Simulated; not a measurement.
# Charge state +1 of C_Si (site 1) in SiC (P6_3mc), part 2 of 2

One charge state (+1) of a antisite in SiC (P6_3mc), run in a cell of 108 host atoms with 1 Si taken out and 1 C put in.

Plane-wave PAW DFT, r2SCAN; relaxation and single points of a defect supercell at fixed charge in a uniform background.

So far. Step 2 (Geometry, r2SCAN): Among the atoms that came to bonding distance: C59–C101 1.68 Å (from 1.89); C71–C101 1.69 Å (from 1.89); C104–C101 1.70 Å (from 1.89).

### 3. Single point

Level of this step: plane-wave PAW DFT, r2SCAN; single point of a charged defect supercell on the structure relaxed with r2SCAN; PAW set soft_1.

Defect states can disperse in a cell of this size, so the energy is taken again at a 2×2×2 shifted mesh, on the relaxed structure. This run also reports how far each state near the gap is spread, and the spin density at the nuclei.

The sampling is now a 2×2×2 shifted mesh.

qp1_M1.point/input.yaml

```yaml
crystal:
  checkpoint: "../qp1_M1.relax.run"
  host: checkpoint
total_charge: 1
basis:
  ecutwfc: 500
  xc_grid: 2
hamiltonian:
  xc: r2scan
  pseudopotentials: { kind: paw, paw: { folder: soft_1 } }
kpoints:
  mp_grid: { grid: [2, 2, 2], shift: [0.5, 0.5, 0.5] }
magnetization:
  spin_polarized: true
  initial_magnetization: 1
  spin_locking: { lock_magnetization: hard }
scf:
  occupations: { method: fermi_dirac, width: 0.01 }
  max_iter: 60
output:
  forces: true
  eigenvalues: true
  charged_corrections:
    epsilon: [7.09, 7.09, 7.35]
    static_epsilon: [10.43, 10.43, 10.95]
    defect_position: [0.666667, 0.666667, 0.499722]
  eigenstates: { localisation: true }
  populations: true
  efg: {}
  band_densities: [{ bands: [v1, v1] }, { bands: [c1, c1] }]
  write_density: true
  write_potential: true
  volumetric_format: npy
  elf: true
checkpoint:
  read: "../qp1_M1.relax.run"
  write: "../qp1_M1.point.run"
  compress: false
  write_wavefunctions: false
  write_every: 100000
```

Launch:

```sh
dft run input.yaml --threads 4 --pin off --max-ram 15073MiB --backend cpu --events-out ev --progress --plain --runs-dir out
```

Numbers of over 12 decimals in the logs are rounded to 6 here.

The log of the run:

```text
[...]
crystal.checkpoint: the structure is that of <dir>, a `relax` run, at its step 8: its result, under r2scan at a charge of 1 e; 108 atoms read, 0 with a starting moment; crystal.structure_sha256 for this input is
[...]
Crystal: 108 atoms, lattice volume = 1116.095 Å³
Basis set: ecut = 500 eV, 28399 PW (Γ), exchange–correlation on 144×144×240 points (8 copies of the dense FFT grid, shifted against one another)
Bands: 324, of which v1, the nominal top of the filled ones, is band 216 counted from 1 (215 counted from 0)
Symmetry: 1 space group operations
[...]
k-points: 4 of 8 (time reversal used)
[...]
Stability of the state it starts from, as read at its close in the collinear treatment: not read, because the mixer in use, unlike msr1, does not test its closes by its own steps (another_mixer); its run was given moments
Starting moments: Σ|m| = 1 μB on 108 of 108 sites; this step starts from the density that it was given
[...]
SCF iter  11: F=-47749.735367 eV  HF=-47749.735367 eV  |F-HF|=3.36e-9  |Δ(HF+E_count)|=   1.19e-8  Δρ=5.41e-7 (↑5.15e-7 ↓5.41e-7)  dr2=8.70e-9  dr2_τ=4.64e-11  dr2_m=1.41e-10  M=1.000 μB ∫|m|=1.146 μB  ethr=7.17e-12  ⟨swp⟩=7.0  Hψ=12138  notcnv=0
SCF 1 converged in 11 iterations: F = -47749.735367 eV  dr2 = 8.70e-9
[...]
this state was not tested for a lower state beside it, because the mixer in use, unlike msr1, does not test its closes by its own steps (another_mixer; see scf.mixing.algorithm and scf.lower_state_search)
SCF converged after 11 iterations
Magnetization: 1.0000 μB (216.0000 up, 215.0000 down)
Absolute magnetization: 1.1494 μB (∫|ρ↑−ρ↓|, with the PAW one-centre terms)
[...]
Per-site moments (μB) at R_I (Å): [(0.000384694, 0.776295), (0.000632718, 0.776142), (0.000446681, 0.777026), [... 105 left out ...]
Free energy (F): -47749.735367 eV
[...]
Internal energy: -47749.731636 eV  (E = F + TS)
E sigma→0 (E₀):  -47749.733502 eV
Entropy (-TS):   -0.003731 eV (-0.035 meV/atom)
Fermi energy:    9.201532 (↑ 10.630623, ↓ 9.141794) eV
[...]
--- Forces (eV/Å), atoms counted from 1 ---
  atom   1  Si    -0.01733177     0.01277250    -0.01354296
  atom   2  Si     0.04265381    -0.04171720    -0.04199257
  [... 26 atoms left out ...]
  atom  29  Si    -0.03095513     0.02708936    -0.02667442
  [... 20 atoms left out ...]
  atom  50  Si     0.06218599    -0.04863773    -0.03462609
  [... 8 atoms left out ...]
  atom  59  C     -0.00898822    -0.10159807     0.01720934
  [... 2 atoms left out ...]
  atom  62  Si     0.03614195    -0.00051660    -0.03154797
  atom  63  Si    -0.01362915    -0.00054203     0.01236991
  [... 7 atoms left out ...]
  atom  71  C      0.09702640    -0.06185413     0.03717753
  [... 26 atoms left out ...]
  atom  98  Si     0.05784516    -0.00783005    -0.04133631
  [... 2 atoms left out ...]
  atom 101  C     -0.06988190     0.04122899    -0.08613563
  [... 2 atoms left out ...]
  atom 104  C      0.00728820    -0.00910933     0.07793212
  [... 2 atoms left out ...]
  atom 107  C      0.10383761     0.06180454     0.03011113
  [... 1 atom left out ...]
  max |Σ_I F_I| component: 5.93e-2 eV/Å
--- PAW observables at the nuclei: V_zz in 10²¹ V/m², potentials from the cell's mean, atoms counted from 1 ---
  [... 56 lines on atoms farther from the defect left out ...]
  atom  29  Si V_zz =    -0.832475   η = 0.8705   by run symmetry: allowed
            electrostatic potential = -1361.244215 V   contact ρ = 12851.034741 e/Å³   contact ρ_s (e/Å³): all electrons -0.047264, valence -0.045036
  [... 40 lines on atoms farther from the defect left out ...]
  atom  50  Si V_zz =    +0.807303   η = 0.5074   by run symmetry: allowed
[...]
atom  59  C  V_zz =    +2.247168   η = 0.0532   by run symmetry: allowed
[...]
atom  62  Si V_zz =    +0.806886   η = 0.3851   by run symmetry: allowed
[...]
atom  63  Si V_zz =    +0.524916   η = 0.9292   by run symmetry: allowed
[...]
atom  71  C  V_zz =    +2.172052   η = 0.0693   by run symmetry: allowed
[...]
atom  98  Si V_zz =    +0.809187   η = 0.5276   by run symmetry: allowed
[...]
atom 101  C  V_zz =    +0.022668   η = 0.7560   by run symmetry: allowed
[...]
atom 104  C  V_zz =    +2.444904   η = 0.0848   by run symmetry: allowed
[...]
atom 107  C  V_zz =    +2.237879   η = 0.0517   by run symmetry: allowed
[...]
F Makov-Payne    = n/a  (the rows are of the electrons' constant alone; dft place-levels tells what screens the charge)
[...]
--- Band table (eV; the first three rows and the last of 8) ---
[...]
[... further k-points left out ...]
--- Löwdin populations: 108 sites ---
  site symbol       q [e]    m [muB]
     0     Si      2.9271    -0.0026
     1     Si      2.9233    -0.0031
  [... 26 atoms left out ...]
    28     Si      2.9661    -0.0031
  [... 20 atoms left out ...]
    49     Si      2.9476    -0.0032
  [... 8 atoms left out ...]
    58      C      4.6828     0.0252
  [... 2 atoms left out ...]
    61     Si      2.9487    -0.0035
    62     Si      2.9640    -0.0031
  [... 7 atoms left out ...]
    70      C      4.6835     0.0291
  [... 26 atoms left out ...]
    97     Si      2.9476    -0.0033
  [... 2 atoms left out ...]
   100      C      3.8904    -0.0023
  [... 2 atoms left out ...]
   103      C      4.7017     0.0292
  [... 2 atoms left out ...]
   106      C      4.6822     0.0253
  [... 1 atom left out ...]
  spilling = 0.009926 (of n_electrons = 431.000000)
--- Band densities, each state counted as filled ---
  window                                       electrons  max residual (eV)  cut levels
  bands: [v1, v1]                    1.000000 + 1.000000             7.4e-5           0
  bands: [c1, c1]                    1.000000 + 1.000000             1.2e-4           0
```

Elapsed: 8.3 min, on 4 threads of Arm Neoverse V2, shared host; peak memory 9.1 GiB.

Reading the cycles: dr2 is the Hartree energy of the density residual (eV), the measure of convergence; HF is the Harris–Foulkes estimate of the energy, which meets the free energy F at convergence.

Under r2SCAN at a 2×2×2 shifted mesh the largest force component on this structure is 0.10 eV/Å, so it isn't at rest in these settings.

From eigenstates.tsv, first k-point; energies on the run's zero. The participation number counts the atoms that a state is spread over, of 108; bands count from 0.

```tsv
spin	band	energy (eV)	occupation	participation	largest share on	share
down	210	8.597	1.00	77.2	C10	0.03
down	211	8.752	1.00	71.8	C7	0.03
down	212	8.868	1.00	74.4	C31	0.02
down	213	8.884	1.00	70.5	C59	0.03
down	214	8.967	1.00	80.0	C107	0.02
down	215	9.122	0.88	81.7	C107	0.02
down	216	12.190	0.00	100.2	Si28	0.02
down	217	12.209	0.00	100.4	Si4	0.02
down	218	12.447	0.00	95.7	Si40	0.02
down	219	12.495	0.00	92.7	Si75	0.02
down	220	12.780	0.00	105.0	Si64	0.01
up	210	8.568	1.00	78.0	C10	0.03
up	211	8.730	1.00	71.9	C7	0.03
up	212	8.835	1.00	74.4	C31	0.02
up	213	8.849	1.00	70.7	C105	0.03
up	214	8.947	1.00	80.8	C107	0.02
up	215	9.091	1.00	81.8	C107	0.02
up	216	12.181	0.00	100.2	Si28	0.02
up	217	12.200	0.00	100.4	Si4	0.02
up	218	12.439	0.00	95.6	Si40	0.02
up	219	12.486	0.00	92.7	Si75	0.02
up	220	12.772	0.00	105.0	Si64	0.01
```

Löwdin populations of the atoms near the centre, and their excess over far atoms of the same element, which can also hold differences between inequivalent host sites (the log counts sites from 0):

```tsv
atom	distance from the centre (Å)	electrons	excess
C101	0.01	3.890	-1.074
C107	1.68	4.682	-0.282
C59	1.69	4.683	-0.282
C104	1.69	4.702	-0.263
C71	1.70	4.684	-0.281
Si98	3.02	2.948	0.010
Si50	3.02	2.948	0.010
Si29	3.03	2.966	0.029
```

The atoms' spheres hold 0.71 of the 1 μB, none over 0.02 μB.

Contact couplings A = (2/3) μ0 ge μB gN μN ρs / (2S h), for each element's most abundant magnetic isotope:

```tsv
atom	isotope	distance from the centre (Å)	contact spin density (e/Å³)	A (MHz)
Si98	29Si	3.02	-0.0525	6.9
Si50	29Si	3.02	-0.0524	6.9
Si77	29Si	3.05	-0.0513	6.8
Si65	29Si	3.05	-0.0510	6.7
Si62	29Si	3.03	-0.0496	6.5
Si2	29Si	5.33	-0.0482	6.3
Si74	29Si	4.36	-0.0481	6.3
Si5	29Si	3.04	-0.0479	6.3
Si14	29Si	4.37	-0.0478	6.3
Si53	29Si	3.05	-0.0476	6.3
```

Spin density in the ac plane at fractional y = 0.667, through the centre, with atoms of Si and C within 0.45 Å of it.

Ten even steps from '_' (-0.07 × 1e-2 e/Å³) to '@' (1.13 × 1e-2 e/Å³), each cell a mean:
```
..________________..______________..________________
==::..________::----..________..::==--..________..--
##==..______..--****--..______::==##++::______..::++
**==..______..--++++--..______::==**++::..____..::++
....__________......____________......____________..
__________________________..______________....______
______..::::..__________..::..__________..::::..____
______..::::..__________::::::__________..::::..____
____________________________________________________
________________________....____________....________
____........__________..----..________..::--..______
____....::..________..::----::________..::--::..____
..______________________....______..________________
==::..________::==--..________..==##++::________..--
%%++::______..==%%%%==..____..--%%@@%%==..____..--##
##++::..____::==****==..______::--====::..____..--**
....__________........____________________________..
__________________________..______________..________
______..::..__________..::::..__________..::::..____
____..::::..__________..::::..__________..--::..____
____________________________________________________
____________________________________________________
______........__________......____________......____
______........__________........__________......____
```
Columns run along a (9.2 Å), rows up along c (15.1 Å). Atoms in or near the plane, at fractional coordinates: Si at (0.99, 0.50), Si at (0.00, 0.00), C at (0.00, 0.87), C at (0.00, 0.37), Si at (0.34, 0.50), Si at (0.33, 0.00), C at (0.33, 0.87), C at (0.33, 0.37), C at (0.67, 0.50), Si at (0.67, 0.00), C at (0.67, 0.87), C at (0.67, 0.39).

ELF in the ac plane at fractional y = 0.667, through the centre, with atoms of Si and C within 0.45 Å of it. It is the smooth field of the valence electrons, not physical close to the nuclei.

Ten even steps from '0' (0.03) to '9' (0.90), each cell a mean:
```
54433344444433344544433444
99620158998410269997300379
36852477337742586358733785
47974688558964797469845896
45432345455432345455433455
00145420000245310001355200
01479851001588740003688620
02699962003799951014899840
00245531001355420002455410
01234421001345420001354310
24666665325776554445567753
34887885335987786258768963
54433344444442256666324444
98520158998410258886201479
36852587347743785148734784
48973698558854787578845886
45432345444433332223333444
00145420000256410001465300
01479851002689741003798620
02699962003799851014899740
00245531001355420002455310
01234321001244321012344310
24666665225666664236666663
34787884335877873336877863
```
Columns run along a (9.2 Å), rows up along c (15.1 Å). Atoms in or near the plane, at fractional coordinates: Si at (0.99, 0.50), Si at (0.00, 0.00), C at (0.00, 0.87), C at (0.00, 0.37), Si at (0.34, 0.50), Si at (0.33, 0.00), C at (0.33, 0.87), C at (0.33, 0.37), C at (0.67, 0.50), Si at (0.67, 0.00), C at (0.67, 0.87), C at (0.67, 0.39).

Electrostatic potential energy in the ac plane at fractional y = 0.667, through the centre, with atoms of Si and C within 0.45 Å of it. With pseudopotentials it is smooth inside the atoms' cores, unlike the true potential.

Ten even steps from '0' (-32 eV) to '9' (13 eV), each cell a mean:
```
32689973223799852324899842
67999998668999987668999986
02799984004899972016999961
14777785225877784237877873
99987789999877899999877899
99999999999999999999999999
99988899999988899999988999
99876789999876789999766899
99887789999877789999877899
99999999999999999999999999
57899987557898898789988875
42589862342688871016888723
32699973222799983137999732
67999997668999996468999986
03899983005888870006988850
24876785226876786458867862
99987789999877899999877899
99999999999999999999999999
99988899999988899999988999
99876789999876789999867899
99887889999877899999877899
99999999999999999999999999
56899987557899986557999975
52589862442689842533799733
```
Columns run along a (9.2 Å; values clipped at the 3rd and 97th percentile), rows up along c (15.1 Å). Atoms in or near the plane, at fractional coordinates: Si at (0.99, 0.50), Si at (0.00, 0.00), C at (0.00, 0.87), C at (0.00, 0.37), Si at (0.34, 0.50), Si at (0.33, 0.00), C at (0.33, 0.87), C at (0.33, 0.37), C at (0.67, 0.50), Si at (0.67, 0.00), C at (0.67, 0.87), C at (0.67, 0.39).

From the caveats of place-levels on the r2SCAN run of this state at a 2×2×2 shifted mesh, each cut to its opening words:

- charge +1 (1 μB): it parts from the run at its places by a charge that spreads by about 3.5 Å along one vector (1.4 Å or more is wide), by its potential at epsilon [7.09, 7.09, [...]
- charge +1 (1 μB): a band-filling correction moves a carrier to the host's band edge, which changes its energy by -0.194 eV
- charge +1 (1 μB): its alignment with the host at atomic sites is doubtful: the mean over the far sites moves by +0.0637 eV from their farther parts to their nearer, more than [...]
- charge +1 (1 μB): its sublattices stand up to 0.0145 Å off the host's, which by the two runs' forces adds about +0.01 eV to its energy against the host's, and moves the band [...]
- charge +1 (1 μB): its moments are held at its close (magnetization.spin_locking), by a field of 0.060 eV a Bohr magneton, and its energy and levels are of the state that this [...]
- charge +1 (1 μB): flagged: stability check not made

### 4. Summary of results

| Quantity | Value |
| --- | --- |
| charge | +1 |
| total moment | 1.00 μB, locked in the input |
| energy gained in the first finished relaxation of this state as set up | 4.32 eV, from the randomly displaced start |
| largest displacement from the ideal sites | 0.21 Å |
| neighbours of C101 | C 1.68, C 1.68, C 1.69, C 1.70, Si 3.02, Si 3.03, Si 3.03, Si 3.03, Si 3.03, Si 3.04, Si 3.04, Si 3.04, Si 3.04, Si 3.04 Å |
| move of C101 off its site | 0.01 Å |
| states at the filling edge | filled in part |

What this shows: At charge +1 the cell relaxes by 4.32 eV from its start (a figure that depends in part on that start) in its first finished relaxation; after the last one (r2SCAN) atoms stand up to 0.21 Å from the ideal sites. place-levels (r2SCAN) holds charge +1 at 1 μB, and puts (+2/+1) at 0.00 eV (with band filling) and (+1/0) at 0.00 eV (with band filling) above the valence top, with a gap of 2.37 eV. The energy fell by 4.322 eV from the randomly displaced start; against the sites as typed, C107 ends farthest off, by 0.21 Å, once the mean shift is taken out. Against a neutral run at the same places, place-levels reads the difference in charge as wide (3.46 Å where it is widest against the cell, wide from 1.39 Å); the carrier so read can be that of either run. Under r2SCAN at a 2×2×2 shifted mesh, some levels at the filling edge are filled in part, under a smearing of 0.01 eV. Under r2SCAN at a 2×2×2 shifted mesh, the place-levels run that reads this state adds a band-filling term of -0.19 eV, which it does where it finds carriers beyond a band edge of the host. Under r2SCAN the spin or a carrier reads as spread out; as far as it is, those hyperfine couplings shrink as the cell grows and aren't those of a centre alone. Keep in mind: r2SCAN makes the gap too small and tends to spread out bound carriers; force components of up to 0.10 eV/Å remain in a run at the final settings.

[Logs are printed without paths, hosts, clocks, repeated set-up lines and the standing remarks that a program may print on its own settings, such as how far it seeks lower states.]

[Hosts, paths, dates, database ids (printed as entryN), source tags and the programs' standing remarks are cut or masked in the printed files.]

[A defect's name tells the site on which it was built; relaxed atoms can leave that site.]

[For some hosts the program warned that the k-mesh of the response run may be too coarse for force constants and the static dielectric constant; such warnings are not shown here.]
